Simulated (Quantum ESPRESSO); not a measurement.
# Magnetic state of SrCu2As2 from several starts

Does SrCu2As2 prefer parallel or opposed moments, or none?

Program: Quantum ESPRESSO 7.5. Level of theory: LDA; plane waves with GBRV 1.5 LDA potentials, no spin-orbit coupling. Results are calculated unless marked as measured.

## (1) The starting structure

The structure is tetragonal, space group I4/mmm (No. 139). Conventional cell: a = 4.186 Å, b = 4.186 Å, c = 10.822 Å, α = 90.00°, β = 90.00°, γ = 90.00°. Sr has 8 As at 3.28 Å and 8 Cu at 3.42 Å nearest. Nearest to Cu lie 4 As at 2.46 Å and 4 Cu at 2.96 Å and 4 Sr at 3.42 Å. Nearest to As lie 4 Cu at 2.46 Å and 1 As at 2.81 Å and 4 Sr at 3.28 Å. Farther neighbours are not listed.

The cell comes from Materials Project 2023-11-01, a database of computed structures, and need not be the stable phase.

## (2) Start 1: ferro ++

The signs are those of the starting moments on the seeded atoms, the atoms that are given a moment.

The input, pw.in:

```
&CONTROL
  calculation = 'scf'
  prefix = 'pwscf'
  outdir = './tmp'
  pseudo_dir = './pseudo'
  disk_io = 'nowf'
/
&SYSTEM
  ibrav = 0
  celldm(1) = 8
  nat = 5
  ntyp = 3
  ecutwfc = 40
  ecutrho = 280
  nbnd = 39
  occupations = 'smearing'
  smearing = 'fd'
  degauss = 0.00734986
  nspin = 2
  starting_magnetization(1) = 0
  starting_magnetization(2) = 0.0263
  starting_magnetization(3) = 0
/
&ELECTRONS
  conv_thr = 1d-08
  electron_maxstep = 150
  mixing_beta = 0.3
/
ATOMIC_SPECIES
Sr     87.6200 sr_lda_v1.uspp.F.UPF
Cu     63.5460 cu_lda_v1.2.uspp.F.UPF
As     74.9216 as_lda_v1.uspp.F.UPF
CELL_PARAMETERS alat
  -0.4943455160391    0.4943455160391    1.2781470177227
   0.4943455160391   -0.4943455160391    1.2781470177227
   0.4943455160391    0.4943455160391   -1.2781470177227
ATOMIC_POSITIONS crystal
Sr      0.0000000000    0.0000000000    0.0000000000
Cu      0.2500000000    0.7500000000    0.5000000000
Cu      0.7500000000    0.2500000000    0.5000000000
As      0.6297314300    0.6297314300    0.0000000000
As      0.3702685700    0.3702685700    0.0000000000
K_POINTS automatic
8 8 8 0 0 0
```

Launch:

```
$ OMP_NUM_THREADS=1 mpirun -n 4 pw.x -nk 4 -in pw.in > pw.out
```

The log of the run:

```text
Program PWSCF v.7.5 starts

     Message from routine setup:
     using ibrav=0 with symmetry is DISCOURAGED, use correct ibrav instead

     K-points division:     npool     =       4
     Subspace diagonalization in iterative solution of the eigenvalue problem:

     G-vector sticks info
     --------------------
     sticks:   dense  smooth     PW     G-vecs:    dense   smooth      PW
     Sum        2539    1459    513                50471    21921    4545

     Using Slab Decomposition

     bravais-lattice index     =            0
     lattice parameter (alat)  =       8.0000  a.u.
     unit-cell volume          =     639.6935 (a.u.)^3
     number of atoms/cell      =            5
     number of atomic types    =            3
     number of electrons       =        58.00
     number of Kohn-Sham states=           39
     kinetic-energy cutoff     =      40.0000  Ry
     charge density cutoff     =     280.0000  Ry
     scf convergence threshold =      1.0E-08
     mixing beta               =       0.3000
     number of iterations used =            8  plain     mixing
     Exchange-correlation= SLA  PZ   NOGX NOGC
                           (   1   1   0   0   0   0   0)

     celldm(1)=   8.000000  celldm(2)=   0.000000  celldm(3)=   0.000000
     celldm(4)=   0.000000  celldm(5)=   0.000000  celldm(6)=   0.000000

     crystal axes: (cart. coord. in units of alat)
               a(1) = (  -0.494346   0.494346   1.278147 )
               a(2) = (   0.494346  -0.494346   1.278147 )
               a(3) = (   0.494346   0.494346  -1.278147 )

     reciprocal axes: (cart. coord. in units 2 pi/alat)
               b(1) = (  0.000000  1.011438  0.391191 )
               b(2) = (  1.011438  0.000000  0.391191 )
               b(3) = (  1.011438  1.011438  0.000000 )

     PseudoPot. # 1 for Sr read from file:
     sr_lda_v1.uspp.F.UPF
     Pseudo is Ultrasoft + core correction, Zval = 10.0
     Generated by new atomic code, or converted to UPF format
     Using radial grid of  883 points,  6 beta functions with:
                l(1) =   0
                l(2) =   0
                l(3) =   1
                l(4) =   1
                l(5) =   2
                l(6) =   2
     Q(r) pseudized with  6 coefficients,  rinner =    1.400   1.400   1.400
                                                       1.400   1.400

     PseudoPot. # 2 for Cu read from file:
     cu_lda_v1.2.uspp.F.UPF
     Pseudo is Ultrasoft + core correction, Zval = 19.0
     Generated by new atomic code, or converted to UPF format
     Using radial grid of  867 points,  6 beta functions with:
                l(1) =   0
                l(2) =   0
                l(3) =   1
                l(4) =   1
                l(5) =   2
                l(6) =   2
     Q(r) pseudized with  8 coefficients,  rinner =    1.150   1.150   1.150
                                                       1.150   1.150

     PseudoPot. # 3 for As read from file:
     as_lda_v1.uspp.F.UPF
     Pseudo is Ultrasoft + core correction, Zval =  5.0
     Generated by new atomic code, or converted to UPF format
     Using radial grid of  875 points,  6 beta functions with:
                l(1) =   0
                l(2) =   0
                l(3) =   1
                l(4) =   1
                l(5) =   2
                l(6) =   2
     Q(r) pseudized with  8 coefficients,  rinner =    1.300   1.300   1.300
                                                       1.300   1.300

     atomic species   valence    mass     pseudopotential
     Sr               10.00    87.62000     Sr( 1.00)
     Cu               19.00    63.54600     Cu( 1.00)
     As                5.00    74.92160     As( 1.00)

     Starting magnetic structure
     atomic species   magnetization
     Sr              0.000
     Cu              0.026
     As              0.000

     16 Sym. Ops., with inversion, found

   Cartesian axes

     site n.     atom                  positions (alat units)
         1        Sr     tau(   1) = (   0.0000000   0.0000000   0.0000000  )
         2        Cu     tau(   2) = (   0.4943455  -0.0000000   0.6390735  )
         3        Cu     tau(   3) = (  -0.0000000   0.4943455   0.6390735  )
         4        As     tau(   4) = (  -0.0000000  -0.0000000   1.6097787  )
         5        As     tau(   5) = (  -0.0000000  -0.0000000   0.9465153  )

     number of k points=    59  Fermi-Dirac smearing, width (Ry)=  0.0073
                       cart. coord. in units 2pi/alat
        k(    1) = (   0.0000000   0.0000000   0.0000000), wk =   0.0019531
        k(    2) = (   0.1264298   0.1264298   0.0000000), wk =   0.0078125
        k(    3) = (   0.2528596   0.2528596   0.0000000), wk =   0.0078125
        k(    4) = (   0.3792894   0.3792894   0.0000000), wk =   0.0078125
        k(    5) = (  -0.5057192  -0.5057192   0.0000000), wk =   0.0039062
        [... 54 further k-points ...]

     Dense  grid:    50471 G-vectors     FFT dimensions: (  64,  64,  64)

     Smooth grid:    21921 G-vectors     FFT dimensions: (  48,  48,  48)

     Generating pointlists ...
     new r_m :   0.3192 (alat units)  2.5535 (a.u.) for type    1
     new r_m :   0.2401 (alat units)  1.9211 (a.u.) for type    2
     new r_m :   0.2401 (alat units)  1.9211 (a.u.) for type    3

     Initial potential from superposition of free atoms

     starting charge      55.9725, renormalised to      58.0000

     negative rho (up, down):  3.296E-02 3.296E-02
     Starting wfcs are   47 randomized atomic wfcs

     Self-consistent Calculation

     iteration #  1     ecut=    40.00 Ry     beta= 0.30
     Davidson diagonalization with overlap
     ethr =  1.00E-02,  avg # of iterations =  3.4

     negative rho (up, down):  3.235E-02 3.235E-02

     total energy              =    -956.58841287 Ry
     estimated scf accuracy    <       2.19034873 Ry

     total magnetization       =     0.28 Bohr mag/cell
     absolute magnetization    =     0.39 Bohr mag/cell

     iteration #  2     ecut=    40.00 Ry     beta= 0.30
     Davidson diagonalization with overlap
     ethr =  3.78E-03,  avg # of iterations =  2.9

     negative rho (up, down):  3.221E-02 3.221E-02

     total energy              =    -957.04669410 Ry
     estimated scf accuracy    <       0.84270067 Ry

     total magnetization       =     0.04 Bohr mag/cell
     absolute magnetization    =     0.11 Bohr mag/cell

     iteration #  3     ecut=    40.00 Ry     beta= 0.30
     Davidson diagonalization with overlap
     ethr =  1.45E-03,  avg # of iterations =  1.5

     negative rho (up, down):  3.221E-02 3.221E-02

     total energy              =    -957.09816716 Ry
     estimated scf accuracy    <       0.06810297 Ry

     total magnetization       =     0.07 Bohr mag/cell
     absolute magnetization    =     0.14 Bohr mag/cell

     [... further iterations left out ...]

     iteration # 12     ecut=    40.00 Ry     beta= 0.30
     Davidson diagonalization with overlap
     ethr =  1.90E-08,  avg # of iterations =  2.0

     negative rho (up, down):  3.267E-02 3.267E-02

     total energy              =    -957.11318128 Ry
     estimated scf accuracy    <       0.00000078 Ry

     total magnetization       =     0.00 Bohr mag/cell
     absolute magnetization    =     0.00 Bohr mag/cell

     iteration # 13     ecut=    40.00 Ry     beta= 0.30
     Davidson diagonalization with overlap
     ethr =  1.35E-09,  avg # of iterations =  4.9

     negative rho (up, down):  3.267E-02 3.267E-02

     total energy              =    -957.11318164 Ry
     estimated scf accuracy    <       0.00000118 Ry

     total magnetization       =    -0.00 Bohr mag/cell
     absolute magnetization    =     0.00 Bohr mag/cell

     iteration # 14     ecut=    40.00 Ry     beta= 0.30
     Davidson diagonalization with overlap
     ethr =  1.35E-09,  avg # of iterations =  2.1

     negative rho (up, down):  3.267E-02 3.267E-02

     total energy              =    -957.11318179 Ry
     estimated scf accuracy    <       0.00000002 Ry

     total magnetization       =     0.00 Bohr mag/cell
     absolute magnetization    =     0.00 Bohr mag/cell

     iteration # 15     ecut=    40.00 Ry     beta= 0.30
     Davidson diagonalization with overlap
     ethr =  3.32E-11,  avg # of iterations =  6.2

     negative rho (up, down):  3.267E-02 3.267E-02

     Magnetic moment per site  (integrated on atomic sphere of radius R)
     atom   1 (R=0.319)  charge=  8.2874  magn= -0.0000
     atom   2 (R=0.240)  charge= 17.6147  magn= -0.0000
     atom   3 (R=0.240)  charge= 17.6147  magn= -0.0000
     atom   4 (R=0.240)  charge=  2.7393  magn=  0.0000
     atom   5 (R=0.240)  charge=  2.7393  magn=  0.0000

     End of self-consistent calculation

     Number of k-points >= 100: set verbosity='high' to print the bands.

     the Fermi energy is    10.4511 ev

!    total energy              =    -957.11318181 Ry
     estimated scf accuracy    <          2.0E-09 Ry
     smearing contrib. (-TS)   =      -0.00459859 Ry
     internal energy E=F+TS    =    -957.10858322 Ry

     The total energy is F=E-TS. E is the sum of the following terms:
     one-electron contribution =    -819.16690674 Ry
     hartree contribution      =     434.09526181 Ry
     xc contribution           =    -157.07058447 Ry
     ewald contribution        =    -414.96635381 Ry

     total magnetization       =    -0.00 Bohr mag/cell
     absolute magnetization    =     0.00 Bohr mag/cell

     convergence has been achieved in  15 iterations

=------------------------------------------------------------------------------=
   JOB DONE.
=------------------------------------------------------------------------------=
```

The job ended after 69 s (4 MPI ranks of AMD EPYC 9R45, shared host; peak memory 0.67 GiB).

The spin moment in the atom's sphere vanishes on all atoms.

Read from the output:

```yaml
smearing_term_ts: 0.06257 eV
magnetization: 0 μB
absolute_magnetization: 0 μB
final_state: non-magnetic
```

Valence density in the ac plane of the conventional cell at fractional y = 0.000, with atoms of Sr and Cu and As within 0.2 Å of it. It is the smooth field of the valence electrons, not physical close to the nuclei.

Ten steps, logarithmic in the rise over the least value, from '_' (-1 e/Å³) to '@' (53 e/Å³), each cell a mean:
```
--==--::::..........::--==--
----::::............::::::--
::::....................::::
........::::::::::::........
......::::--++++==::::......
::::::::::++@@@@##==::::::::
::::::::::==##%%**--::::::::
::::::::::::------::::::::::
--::::::::::::::::::::::::::
::::::::::::......::::::::::
::::::::::..........::::::::
::::::::..............::::::
::::::::............::::::::
::::::::::..........::::::::
--::::::::::....::::::::::::
--::::::::::::::::::::::::::
::::::::::--++++==::::::::::
::::::::::++@@@@##==::::::::
....::::::==##%%**--::::....
......::::::------::::......
..........::::::::::........
::::::................::::::
==----::............::::----
__----::::..........::--==::
```
Columns run along a (4.2 Å), rows up along c (10.8 Å), edges of the conventional cell, whose origin can differ from the input's. Atoms in or near the plane, at fractional coordinates: Sr at (0.00, 0.00), Cu at (0.50, 0.25), Cu at (0.50, 0.75), As at (0.00, 0.63), As at (0.00, 0.37).

[end of part 1 of 2]

[Logs and program files are shortened in this print: banners, set-up blocks, solver, clock and traceback lines can be left out without a mark of their own.]

[Logs are printed without paths, hosts, clocks, repeated set-up lines and the standing remarks that a program may print on its own settings, such as how far it seeks lower states.]

[Hosts, paths, dates, database ids (printed as entryN), source tags and the programs' standing remarks are cut or masked in the printed files.]

[Where a cell is said to come from a database of computed structures, the database is the Materials Project.]
